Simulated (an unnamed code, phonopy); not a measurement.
# Quasi-harmonic thermodynamics of LiH (Fm-3m), part 2 of 2

Aim: the lattice, expansion, heat capacity and bulk modulus of LiH as it warms.

Measurements to reproduce:
- heat capacity C_P per formula unit 28.1 J/mol/K and bulk modulus 33.7 GPa near room temperature (given in “High-Throughput Prediction of Finite-Temperature Properties using the Quasi-Harmonic Approximation”, 2016, arXiv:1603.06924)

unnamed code; DFT LDA, scalar-relativistic, plane waves, PAW.

So far, principal linear expansion coefficients at 298 K (× 1e-6/K): step 6 (phonons on strained cells, cutoff 487.2 eV, k-mesh 12×12×12) 32.5. Also isothermal bulk modulus at 298 K (GPa): step 6 33.6.

The database entry behind the starting cell differs from later determinations by our own check (the deuteride, about 0.2 % short), so it need not match the best structure at ambient conditions.

### Step 8. The quasi-harmonic study, k-mesh 8×8×8, q-mesh 4×4×4

This step: DFT LDA, scalar-relativistic, plane waves, PAW (unnamed code).

Contents of input.yaml:

```yaml
crystal:
  lattice:
    - [0.0, 1.9544637569, 1.9544637569]
    - [1.9544637569, 0.0, 1.9544637569]
    - [1.9544637569, 1.9544637569, 0.0]
  atoms:
    - { symbol: Li, position: [0.0, 0.0, 0.0] }
    - { symbol: H, position: [0.5, 0.5, 0.5] }
kpoints:
  mp_grid: { grid: [8, 8, 8] }
hamiltonian:
  xc: lda
scf:
  occupations: { method: fixed }
output:
  eigenvalues: true
phonons:
  method: dfpt
  qmesh: [4, 4, 4]
  temperatures: { t_max: 500.0, t_step: 25 }
  thermal_expansion: {}
```

Run with:

```console
dft run input.yaml --threads 4 --pin off --max-ram 16384MiB --backend cpu --events-out ev --progress --plain --runs-dir out
```

It took 67 s on 4 threads of Intel Xeon Platinum 8559C (Emerald Rapids), shared host; peak memory 0.52 GiB.

This step gave:

| Item | Value |
| --- | --- |
| pressure | -0.003511 GPa |
| gap on the k-mesh | 2.539 eV |
| volume expansion coefficient at 298 K | 100.2 1e-6/K |
| entropy at 298 K | 9.779 J/mol-atom/K |
| isothermal bulk modulus at 298 K | 33.44 GPa |
| Grüneisen parameter at 298 K | 1.171 |
| volume at 298 K | 8.047 Å³/atom |
| principal linear expansion coefficients at 298 K | 33.39, 33.39, 33.39 1e-6/K |

Strained cells of the study; zero-point energy where phonons were solved; the pressures are stresses at a fixed cutoff and can carry an offset from the finite basis. Expansion cells, by row:

| cell | \|a\| (Å) | \|b\| (Å) | \|c\| (Å) | V (Å³/atom) | E - E_lowest (meV/atom) | pressure, compression positive (GPa) | gap (eV) | zero-point energy (meV/atom) |
| --- | --- | --- | --- | --- | --- | --- | --- | --- |
| 1 | 2.764 | 2.764 | 2.764 | 7.466 | 0 | -0.029 | 2.539 | - |
| 2 | 2.786 | 2.786 | 2.786 | 7.646 | 0.539 | -0.961 | 2.564 | - |
| 3 | 2.742 | 2.742 | 2.742 | 7.29 | 0.539 | 0.982 | 2.513 | - |
| 4 | 2.764 | 2.764 | 2.764 | 7.466 | 0 | -0.029 | 2.539 | 117.6 |
| 5 | 2.778 | 2.778 | 2.778 | 7.579 | 0.212 | -0.621 | 2.555 | 115.9 |
| 6 | 2.789 | 2.789 | 2.789 | 7.67 | 0.679 | -1.073 | 2.567 | 114.5 |
| 7 | 2.814 | 2.814 | 2.814 | 7.879 | 2.684 | -2.025 | 2.593 | 111.5 |
| 8 | 2.839 | 2.839 | 2.839 | 8.094 | 5.961 | -2.891 | 2.619 | 108.5 |
| 9 | 2.865 | 2.865 | 2.865 | 8.314 | 10.46 | -3.676 | 2.642 | 105.5 |
| 10 | 2.891 | 2.891 | 2.891 | 8.541 | 16.15 | -4.386 | 2.665 | 102.5 |
| 11 | 2.737 | 2.737 | 2.737 | 7.246 | 0.853 | 1.249 | 2.506 | - |
| 12 | 2.75 | 2.75 | 2.75 | 7.355 | 0.208 | 0.594 | 2.523 | - |
| 13 | 2.914 | 2.914 | 2.914 | 8.748 | 22.16 | -4.959 | 2.684 | - |

Quasi-harmonic; a, b, c are the run's own cell vectors. Expansion, by row:

| T (K) | a (Å) | b (Å) | c (Å) | alpha (deg) | beta (deg) | gamma (deg) | cell volume (Å³/cell) | alpha_a (1e-6/K) | alpha_b (1e-6/K) | alpha_c (1e-6/K) | alpha_V (1e-6/K) | C_P (J/mol-atom/K) | C_V (J/mol-atom/K) | S (J/mol-atom/K) | B_T (GPa) | B_S (GPa) | Grueneisen | extrapolation | fit error (1e-6/K) |
| --- | --- | --- | --- | --- | --- | --- | --- | --- | --- | --- | --- | --- | --- | --- | --- | --- | --- | --- | --- |
| 0 | 2.822 | 2.822 | 2.822 | 60 | 60 | 60 | 15.88 | 0 | 0 | 0 | 0 | 0 | 0 | 0 | 35.9 | 35.9 | - | 0 | 0 |
| 25 | 2.822 | 2.822 | 2.822 | 60 | 60 | 60 | 15.88 | 0.04 | 0.04 | 0.04 | 0.13 | 0.021 | 0.021 | 0.006 | 35.9 | 35.9 | 1.034 | 0 | 0 |
| 50 | 2.822 | 2.822 | 2.822 | 60 | 60 | 60 | 15.89 | 0.72 | 0.72 | 0.72 | 2.16 | 0.322 | 0.322 | 0.081 | 35.89 | 35.9 | 1.154 | 0 | 0 |
| 75 | 2.822 | 2.822 | 2.822 | 60 | 60 | 60 | 15.89 | 3.19 | 3.19 | 3.19 | 9.57 | 1.383 | 1.381 | 0.386 | 35.85 | 35.88 | 1.188 | 0 | 0 |
| 100 | 2.822 | 2.822 | 2.822 | 60 | 60 | 60 | 15.89 | 6.92 | 6.92 | 6.92 | 20.77 | 2.981 | 2.974 | 0.995 | 35.76 | 35.84 | 1.195 | 0 | 0.01 |
| 125 | 2.823 | 2.823 | 2.823 | 60 | 60 | 60 | 15.9 | 10.9 | 10.9 | 10.9 | 32.7 | 4.686 | 4.663 | 1.844 | 35.6 | 35.77 | 1.196 | 0 | 0.01 |
| 150 | 2.824 | 2.824 | 2.824 | 60 | 60 | 60 | 15.92 | 14.71 | 14.71 | 14.71 | 44.13 | 6.32 | 6.271 | 2.845 | 35.4 | 35.68 | 1.194 | 0 | 0.01 |
| 175 | 2.825 | 2.825 | 2.825 | 60 | 60 | 60 | 15.94 | 18.29 | 18.29 | 18.29 | 54.87 | 7.861 | 7.772 | 3.936 | 35.15 | 35.55 | 1.191 | 0 | 0.01 |
| 200 | 2.826 | 2.826 | 2.826 | 60 | 60 | 60 | 15.96 | 21.67 | 21.67 | 21.67 | 65.02 | 9.322 | 9.18 | 5.082 | 34.86 | 35.4 | 1.187 | 0 | 0.02 |
| 225 | 2.828 | 2.828 | 2.828 | 60 | 60 | 60 | 15.99 | 24.88 | 24.88 | 24.88 | 74.65 | 10.71 | 10.5 | 6.26 | 34.54 | 35.22 | 1.182 | 0 | 0.02 |
| 250 | 2.83 | 2.83 | 2.83 | 60 | 60 | 60 | 16.02 | 27.94 | 27.94 | 27.94 | 83.81 | 12.03 | 11.74 | 7.458 | 34.19 | 35.03 | 1.178 | 0 | 0.02 |
| 275 | 2.832 | 2.832 | 2.832 | 60 | 60 | 60 | 16.06 | 30.84 | 30.84 | 30.84 | 92.52 | 13.27 | 12.89 | 8.663 | 33.81 | 34.82 | 1.174 | 0 | 0.03 |
| 298.1 | 2.834 | 2.834 | 2.834 | 60 | 60 | 60 | 16.09 | 33.39 | 33.39 | 33.39 | 100.2 | 14.35 | 13.87 | 9.779 | 33.44 | 34.6 | 1.17 | 0 | 0.03 |
| 300 | 2.834 | 2.834 | 2.834 | 60 | 60 | 60 | 16.1 | 33.59 | 33.59 | 33.59 | 100.8 | 14.44 | 13.94 | 9.868 | 33.4 | 34.59 | 1.17 | 0 | 0.03 |
| 325 | 2.837 | 2.837 | 2.837 | 60 | 60 | 60 | 16.14 | 36.21 | 36.21 | 36.21 | 108.6 | 15.53 | 14.91 | 11.07 | 32.98 | 34.34 | 1.168 | 0 | 0.03 |
| 350 | 2.839 | 2.839 | 2.839 | 60 | 60 | 60 | 16.18 | 38.7 | 38.7 | 38.7 | 116.1 | 16.54 | 15.79 | 12.26 | 32.53 | 34.07 | 1.166 | 0 | 0.03 |
| 375 | 2.842 | 2.842 | 2.842 | 60 | 60 | 60 | 16.23 | 41.08 | 41.08 | 41.08 | 123.2 | 17.48 | 16.59 | 13.43 | 32.07 | 33.8 | 1.165 | 0 | 0.04 |
| 400 | 2.845 | 2.845 | 2.845 | 60 | 60 | 60 | 16.28 | 43.37 | 43.37 | 43.37 | 130.1 | 18.36 | 17.31 | 14.59 | 31.59 | 33.5 | 1.164 | 0 | 0.04 |
| 425 | 2.848 | 2.848 | 2.848 | 60 | 60 | 60 | 16.34 | 45.58 | 45.58 | 45.58 | 136.8 | 19.17 | 17.96 | 15.72 | 31.09 | 33.2 | 1.165 | 0 | 0.04 |
| 450 | 2.852 | 2.852 | 2.852 | 60 | 60 | 60 | 16.4 | 47.74 | 47.74 | 47.74 | 143.2 | 19.94 | 18.54 | 16.84 | 30.58 | 32.88 | 1.166 | 0 | 0.05 |
| 475 | 2.855 | 2.855 | 2.855 | 60 | 60 | 60 | 16.46 | 49.85 | 49.85 | 49.85 | 149.6 | 20.65 | 19.07 | 17.94 | 30.05 | 32.54 | 1.168 | 0 | 0.05 |
| 500 | 2.859 | 2.859 | 2.859 | 60 | 60 | 60 | 16.52 | 51.94 | 51.94 | 51.94 | 155.8 | 21.33 | 19.55 | 19.02 | 29.51 | 32.2 | 1.17 | 0 | 0.06 |

Expansion coefficient against temperature; values in 1e-6/K:

| temperature (K) | volume | principal 1 |
| --- | --- | --- |
| 0 | 0 | 0 |
| 25 | 0.13 | 0.04 |
| 50 | 2.16 | 0.72 |
| 75 | 9.57 | 3.19 |
| 100 | 20.8 | 6.92 |
| 125 | 32.7 | 10.9 |
| 150 | 44.1 | 14.7 |
| 175 | 54.9 | 18.3 |
| 200 | 65.0 | 21.7 |
| 225 | 74.7 | 24.9 |
| 250 | 83.8 | 27.9 |
| 275 | 92.5 | 30.8 |
| 298 | 100 | 33.4 |
| 300 | 101 | 33.6 |
| 325 | 109 | 36.2 |
| 350 | 116 | 38.7 |
| 375 | 123 | 41.1 |
| 400 | 130 | 43.4 |
| 425 | 137 | 45.6 |
| 450 | 143 | 47.7 |
| 475 | 150 | 49.9 |
| 500 | 156 | 51.9 |

Changing the q-mesh (2×2×2 → 4×4×4) and the k-mesh (12×12×12 → 8×8×8) takes the volume expansion at 298 K from 97.5 to 100 × 10⁻⁶/K and B_T from 33.6 to 33.4 GPa.

### Step 9. Quasi-harmonic fit by phonopy

This step: DFT LDA, scalar-relativistic, plane waves, PAW (phonopy 4.10.0).

Numbers from this step:

```yaml
volume_expansion_coefficient_at_300_k: 100.7 1e-6/K
isothermal_bulk_modulus_at_300_k: 33.41 GPa
c_p_at_300_k: 14.43 J/mol-atom/K
grueneisen_parameter_at_300_k: 1.17
```

The energy (each curve on its own zero) by volume; values in meV/atom:

| volume (Å³/atom) | static | F at 0 K | F at 300 K | F at 500 K |
| --- | --- | --- | --- | --- |
| 7.466 | 0 | 6.77 | 8.07 | 10.4 |
| 7.579 | 0.21 | 5.26 | 6.27 | 8.05 |
| 7.670 | 0.68 | 4.36 | 5.13 | 6.47 |
| 7.879 | 2.68 | 3.32 | 3.52 | 3.83 |
| 8.094 | 5.96 | 3.57 | 3.16 | 2.4 |
| 8.314 | 10.5 | 5.08 | 4 | 2.11 |
| 8.541 | 16.1 | 7.8 | 6 | 2.92 |

Phonopy-qha, vinet fit of F(V) at each temperature. Qha vinet, by row:

| T (K) | fitted volume (Å³/atom) | alpha_V (1e-6/K) | B_T (GPa) | C_P (J/mol-atom/K) | Grueneisen |
| --- | --- | --- | --- | --- | --- |
| 75 | 7.944 | 10.19 | 35.88 | 1.376 | 1.267 |
| 100 | 7.947 | 20.86 | 35.79 | 2.949 | 1.201 |
| 125 | 7.952 | 32.59 | 35.63 | 4.654 | 1.192 |
| 150 | 7.96 | 43.99 | 35.42 | 6.297 | 1.191 |
| 175 | 7.969 | 54.74 | 35.17 | 7.845 | 1.189 |
| 200 | 7.981 | 64.91 | 34.88 | 9.31 | 1.185 |
| 225 | 7.995 | 74.56 | 34.55 | 10.7 | 1.181 |
| 250 | 8.011 | 83.73 | 34.2 | 12.02 | 1.177 |
| 275 | 8.029 | 92.45 | 33.82 | 13.26 | 1.173 |
| 300 | 8.048 | 100.7 | 33.41 | 14.43 | 1.17 |
| 325 | 8.069 | 108.6 | 32.98 | 15.52 | 1.167 |
| 350 | 8.092 | 116.1 | 32.54 | 16.54 | 1.166 |
| 375 | 8.116 | 123.3 | 32.07 | 17.48 | 1.165 |
| 400 | 8.142 | 130.1 | 31.59 | 18.36 | 1.165 |
| 425 | 8.169 | 136.8 | 31.09 | 19.17 | 1.165 |
| 450 | 8.198 | 143.2 | 30.58 | 19.94 | 1.166 |
| 475 | 8.228 | 149.6 | 30.06 | 20.65 | 1.168 |

The volume expansion coefficient by temperature; values in 1e-6/K:

| temperature (K) | phonopy-qha, Vinet | unnamed code's own study |
| --- | --- | --- |
| 75 | 10.2 | 9.57 |
| 100 | 20.9 | 20.8 |
| 125 | 32.6 | 32.7 |
| 150 | 44.0 | 44.1 |
| 175 | 54.7 | 54.9 |
| 200 | 64.9 | 65.0 |
| 225 | 74.6 | 74.7 |
| 250 | 83.7 | 83.8 |
| 275 | 92.5 | 92.5 |
| 300 | 101 | 101 |
| 325 | 109 | 109 |
| 350 | 116 | 116 |
| 375 | 123 | 123 |
| 400 | 130 | 130 |
| 425 | 137 | 137 |
| 450 | 143 | 143 |
| 475 | 150 | 150 |

The fit gives a volume expansion of 101 × 10⁻⁶/K at 300 K, against 100 at 298 K from the study itself, whose static fit uses more cells.

### Step 10. Relaxing at another setting

The functional, the potentials or the cutoff change, so the crystal is relaxed again at the new setting.

This step: DFT LDA, scalar-relativistic, plane waves, PAW (unnamed code).

input.yaml, the sections that differ from step 8:

```yaml
kpoints:
  mp_grid: { grid: [12, 12, 12] }
output:
  forces: true
  stress: true
  eigenvalues: true
basis:
  ecutwfc: 320.0
relax:
  adjacent_minimum: "off"
  f_tol: 0.001
  max_steps: 60
  cell: { stress_tol: 0.01 }
# crystal, hamiltonian, scf: as in step 8
# phonons: removed
```

The job ended after 0.76 s (4 threads; peak memory 0.32 GiB).

Little changed from the start: no atom moved by 0.005 Å and no cell edge by 0.1 %.

Numbers from this step:

- pressure: 0.002377 GPa
- gap on the k-mesh: 2.536 eV
- volume per atom: 7.475 Å³

The residual pressure is 0.0024 GPa, small enough for phonons.

### Step 11. The quasi-harmonic study, cutoff 320 eV, q-mesh 4×4×4

Thermal expansion follows from how the free energy of the vibrations (and of the electrons in a metal) changes with strain, so the program makes strained cells, their phonons and a fit in one run.

input.yaml, the sections that differ from step 10:

```yaml
crystal:
  lattice:
    - [0.0, 1.9552460506, 1.9552460506]
    - [1.9552460506, 0.0, 1.9552460506]
    - [1.9552460506, 1.9552460506, 0.0]
  atoms:
    - { symbol: Li, position: [0.0, 0.0, 0.0] }
    - { symbol: H, position: [0.5, 0.5, 0.5] }
output:
  eigenvalues: true
phonons:
  method: dfpt
  qmesh: [4, 4, 4]
  temperatures: { t_max: 500.0, t_step: 25 }
  thermal_expansion: {}
# kpoints, hamiltonian, scf, basis: as in step 10
# relax: removed
```

Elapsed: 1.7 min, on 4 threads; peak memory 0.64 GiB.

Strained cells of the study; zero-point energy where phonons were solved; the pressures are stresses at a fixed cutoff and can carry an offset from the finite basis. Expansion cells, by row:

| cell | \|a\| (Å) | \|b\| (Å) | \|c\| (Å) | V (Å³/atom) | E - E_lowest (meV/atom) | pressure, compression positive (GPa) | gap (eV) | zero-point energy (meV/atom) |
| --- | --- | --- | --- | --- | --- | --- | --- | --- |
| 1 | 2.765 | 2.765 | 2.765 | 7.475 | 0 | -0.688 | 2.536 | - |
| 2 | 2.787 | 2.787 | 2.787 | 7.656 | 0.517 | -1.593 | 2.562 | - |
| 3 | 2.743 | 2.743 | 2.743 | 7.298 | 0.67 | 0.285 | 2.512 | - |
| 4 | 2.767 | 2.767 | 2.767 | 7.488 | 0.042 | -0.758 | 2.538 | 117.6 |
| 5 | 2.781 | 2.781 | 2.781 | 7.601 | 0.287 | -1.33 | 2.553 | 115.9 |
| 6 | 2.791 | 2.791 | 2.791 | 7.688 | 0.742 | -1.748 | 2.566 | 114.6 |
| 7 | 2.816 | 2.816 | 2.816 | 7.894 | 2.762 | -2.655 | 2.591 | 111.7 |
| 8 | 2.841 | 2.841 | 2.841 | 8.106 | 6.02 | -3.481 | 2.619 | 108.8 |
| 9 | 2.866 | 2.866 | 2.866 | 8.323 | 10.48 | -4.233 | 2.642 | 105.9 |
| 10 | 2.891 | 2.891 | 2.891 | 8.547 | 16.09 | -4.914 | 2.663 | 103.1 |
| 11 | 2.739 | 2.739 | 2.739 | 7.267 | 0.789 | 0.48 | 2.507 | - |
| 12 | 2.753 | 2.753 | 2.753 | 7.377 | 0.176 | -0.153 | 2.523 | - |
| 13 | 2.915 | 2.915 | 2.915 | 8.753 | 22.06 | -5.468 | 2.681 | - |

Changing the k-mesh (8×8×8 → 12×12×12) and the cutoff (487.2 → 320 eV) takes the volume expansion at 298 K from 100 to 95.9 × 10⁻⁶/K and B_T from 33.4 to 33.8 GPa.

### Step 12. Quasi-harmonic fit by phonopy

This step: DFT LDA, scalar-relativistic, plane waves, PAW (phonopy 4.10.0).

The energy (each curve on its own zero) by volume; values in meV/atom:

| volume (Å³/atom) | static | F at 0 K | F at 300 K | F at 500 K |
| --- | --- | --- | --- | --- |
| 7.488 | 0 | 6.5 | 7.75 | 9.97 |
| 7.601 | 0.25 | 5.06 | 6.03 | 7.72 |
| 7.688 | 0.7 | 4.23 | 4.97 | 6.24 |
| 7.894 | 2.72 | 3.32 | 3.51 | 3.8 |
| 8.106 | 5.98 | 3.68 | 3.28 | 2.55 |
| 8.323 | 10.4 | 5.28 | 4.25 | 2.44 |
| 8.547 | 16.1 | 8.06 | 6.35 | 3.42 |

The fit gives a volume expansion of 94.5 × 10⁻⁶/K at 300 K, against 95.9 at 298 K from the study itself, whose static fit uses more cells.

### Step 13. The quasi-harmonic study, cutoff 487.2 eV, k-mesh 12×12×12

This step: DFT LDA, scalar-relativistic, plane waves, PAW (unnamed code).

input.yaml, the sections that differ from step 11:

```yaml
crystal:
  lattice:
    - [0.0, 1.9544637569, 1.9544637569]
    - [1.9544637569, 0.0, 1.9544637569]
    - [1.9544637569, 1.9544637569, 0.0]
  atoms:
    - { symbol: Li, position: [0.0, 0.0, 0.0] }
    - { symbol: H, position: [0.5, 0.5, 0.5] }
phonons:
  method: fd
  qmesh: [4, 4, 4]
  temperatures: { t_max: 500.0, t_step: 25 }
  thermal_expansion: {}
# kpoints, hamiltonian, scf, output: as in step 11
# basis: removed
```

Wall time 3.3 min (4 threads); peak memory 0.8 GiB; 12 min of CPU time.

Strained cells of the study; zero-point energy where phonons were solved; the pressures are stresses at a fixed cutoff and can carry an offset from the finite basis. Expansion cells, by row:

| cell | \|a\| (Å) | \|b\| (Å) | \|c\| (Å) | V (Å³/atom) | E - E_lowest (meV/atom) | pressure, compression positive (GPa) | gap (eV) | zero-point energy (meV/atom) |
| --- | --- | --- | --- | --- | --- | --- | --- | --- |
| 1 | 2.764 | 2.764 | 2.764 | 7.466 | 0 | -0.04 | 2.54 | - |
| 2 | 2.786 | 2.786 | 2.786 | 7.646 | 0.553 | -0.971 | 2.565 | - |
| 3 | 2.742 | 2.742 | 2.742 | 7.29 | 0.53 | 0.969 | 2.514 | - |
| 4 | 2.764 | 2.764 | 2.764 | 7.464 | 0 | -0.03 | 2.539 | 117.7 |
| 5 | 2.778 | 2.778 | 2.778 | 7.577 | 0.215 | -0.622 | 2.555 | 116 |
| 6 | 2.789 | 2.789 | 2.789 | 7.667 | 0.682 | -1.073 | 2.567 | 114.6 |
| 7 | 2.814 | 2.814 | 2.814 | 7.876 | 2.683 | -2.024 | 2.594 | 111.5 |
| 8 | 2.839 | 2.839 | 2.839 | 8.091 | 5.956 | -2.889 | 2.619 | 108.5 |
| 9 | 2.865 | 2.865 | 2.865 | 8.312 | 10.45 | -3.674 | 2.642 | 105.5 |
| 10 | 2.89 | 2.89 | 2.89 | 8.538 | 16.13 | -4.383 | 2.665 | 102.6 |
| 11 | 2.736 | 2.736 | 2.736 | 7.244 | 0.852 | 1.247 | 2.507 | - |
| 12 | 2.75 | 2.75 | 2.75 | 7.353 | 0.212 | 0.592 | 2.523 | - |
| 13 | 2.914 | 2.914 | 2.914 | 8.745 | 22.13 | -4.956 | 2.684 | - |

Changing the cutoff (320 → 487.2 eV) and the phonon method (dfpt → fd) takes the volume expansion at 298 K from 95.9 to 100 × 10⁻⁶/K and B_T from 33.8 to 33.4 GPa.

### Step 14. Side by side

Times are for 4 threads of Intel Xeon Platinum 8559C (Emerald Rapids), shared host. The series side by side:

| no. | functional | cutoff (eV) | k-mesh | q-mesh | method | pressure (GPa) | volume expansion coefficient at 298 K (1e-6/K) | C_P at 298 K (J/mol-atom/K) | isothermal bulk modulus at 298 K (GPa) | time | memory (GiB) |
| --- | --- | --- | --- | --- | --- | --- | --- | --- | --- | --- | --- |
| 1 | lda | 487.2 | 12×12×12 | 2×2×2 | dfpt | 0 | 97.48 | 14.35 | 33.58 | 32 s | 0.54 |
| 2 | lda | 487.2 | 8×8×8 | 4×4×4 | dfpt | 0 | 100.2 | 14.35 | 33.44 | 67 s | 0.52 |
| 3 | lda | 320 | 12×12×12 | 4×4×4 | dfpt | 0 | 95.93 | 14.26 | 33.78 | 1.7 min | 0.64 |
| 4 | lda | 487.2 | 12×12×12 | 4×4×4 | fd | 0 | 100.2 | 14.35 | 33.44 | 3.3 min | 0.80 |

The runs together, line volume. Expansion coefficient, volume against temperature; values in 1e-6/K:

| temperature (K) | lda, 487.2, 12×12×12, 2×2×2, dfpt, 0 | lda, 487.2, 8×8×8, 4×4×4, dfpt, 0 | lda, 320, 12×12×12, 4×4×4, dfpt, 0 | lda, 487.2, 12×12×12, 4×4×4, fd, 0 |
| --- | --- | --- | --- | --- |
| 0 | 0 | 0 | 0 | 0 |
| 25 | 0.1 | 0.13 | 0.12 | 0.13 |
| 50 | 1.83 | 2.16 | 2.06 | 2.16 |
| 75 | 8.7 | 9.57 | 9.17 | 9.56 |
| 100 | 19.4 | 20.8 | 20.0 | 20.7 |
| 125 | 30.9 | 32.7 | 31.5 | 32.7 |
| 150 | 42.0 | 44.1 | 42.5 | 44.1 |
| 175 | 52.6 | 54.9 | 52.9 | 54.8 |
| 200 | 62.6 | 65.0 | 62.6 | 65.0 |
| 225 | 72.2 | 74.7 | 71.8 | 74.6 |
| 250 | 81.3 | 83.8 | 80.5 | 83.8 |
| 275 | 89.9 | 92.5 | 88.7 | 92.5 |
| 298 | 97.5 | 100 | 95.9 | 100 |
| 300 | 98.1 | 101 | 96.5 | 101 |
| 325 | 106 | 109 | 104 | 109 |
| 350 | 113 | 116 | 111 | 116 |
| 375 | 120 | 123 | 117 | 123 |
| 400 | 127 | 130 | 124 | 130 |
| 425 | 133 | 137 | 130 | 137 |
| 450 | 139 | 143 | 135 | 143 |
| 475 | 146 | 150 | 141 | 150 |
| 500 | 152 | 156 | 146 | 156 |

The runs together, line C_P. Heat capacity, C_P against temperature; values in J/mol-atom/K:

| temperature (K) | lda, 487.2, 12×12×12, 2×2×2, dfpt, 0 | lda, 487.2, 8×8×8, 4×4×4, dfpt, 0 | lda, 320, 12×12×12, 4×4×4, dfpt, 0 | lda, 487.2, 12×12×12, 4×4×4, fd, 0 |
| --- | --- | --- | --- | --- |
| 0 | 0 | 0 | 0 | 0 |
| 25 | 0.019 | 0.021 | 0.021 | 0.021 |
| 50 | 0.288 | 0.322 | 0.317 | 0.321 |
| 75 | 1.30 | 1.38 | 1.37 | 1.38 |
| 100 | 2.87 | 2.98 | 2.96 | 2.98 |
| 125 | 4.57 | 4.69 | 4.65 | 4.68 |
| 150 | 6.22 | 6.32 | 6.28 | 6.32 |
| 175 | 7.78 | 7.86 | 7.81 | 7.86 |
| 200 | 9.26 | 9.32 | 9.26 | 9.31 |
| 225 | 10.7 | 10.7 | 10.6 | 10.7 |
| 250 | 12.0 | 12.0 | 11.9 | 12.0 |
| 275 | 13.3 | 13.3 | 13.2 | 13.3 |
| 298 | 14.3 | 14.4 | 14.3 | 14.3 |
| 300 | 14.4 | 14.4 | 14.3 | 14.4 |
| 325 | 15.5 | 15.5 | 15.4 | 15.5 |
| 350 | 16.5 | 16.5 | 16.4 | 16.5 |
| 375 | 17.5 | 17.5 | 17.3 | 17.5 |
| 400 | 18.3 | 18.4 | 18.2 | 18.4 |
| 425 | 19.2 | 19.2 | 19.0 | 19.2 |
| 450 | 19.9 | 19.9 | 19.7 | 19.9 |
| 475 | 20.6 | 20.7 | 20.4 | 20.6 |
| 500 | 21.3 | 21.3 | 21.1 | 21.3 |

### Step 15. Quasi-harmonic fit by phonopy

This step: DFT LDA, scalar-relativistic, plane waves, PAW (phonopy 4.10.0).

The fit gives a volume expansion of 101 × 10⁻⁶/K at 300 K, against 100 at 298 K from the study itself, whose static fit uses more cells.

### Step 16. Results

| Item | Value |
| --- | --- |
| settings of these figures | LDA, 487.2 eV, k 12×12×12, q 4×4×4 |
| volume expansion coefficient at 298 K | 100.2 1e-6/K |
| C_P at 298 K | 14.35 J/mol-atom/K |
| entropy at 298 K | 9.771 J/mol-atom/K |
| isothermal bulk modulus at 298 K | 33.44 GPa |
| Grüneisen parameter at 298 K | 1.170 |
| volume at 298 K | 8.045 Å³/atom |
| principal linear expansion coefficients at 298 K | 33.38, 33.38, 33.38 1e-6/K |

In words: Near room temperature LiH expands by 100 × 10⁻⁶/K in volume by LDA, with C_P = 14.3 J/(mol K) per mole of atoms and B_T = 33.4 GPa. C_P at room temperature is 58 % of the classical 3R an atom, so the stiffest modes are still partly frozen out. A measured bulk modulus near room temperature is 33.7 GPa (arXiv:1603.06924); the calculated 33.4 GPa differs by -1 %. The table does not say whether its value is isothermal or adiabatic. A measured heat capacity per formula unit near room temperature is 28.1 J/mol/K (arXiv:1603.06924); the calculated 28.7 J/mol/K differs by +2 %. Changing the q-mesh, k-mesh, cutoff and phonon method moves the volume expansion at 298 K between 95.9 and 100 × 10⁻⁶/K, while the CPU time spans a factor of 7.4. The cell of these runs is 12 % smaller in volume than the database cell; frequencies and all that rests on them shift with it.

[Logs are printed without paths, hosts, clocks, repeated set-up lines and the standing remarks that a program may print on its own settings, such as how far it seeks lower states.]

[Hosts, paths, dates, database ids (printed as entryN), source tags and the programs' standing remarks are cut or masked in the printed files.]

[A step with changed settings may run another functional than the one named; its input shows which.]

[Pressures of single members of a volume series are the stress at the run's cutoff; with an incomplete basis they can lie off −dE/dV of the same runs, and they are not shown converged.]
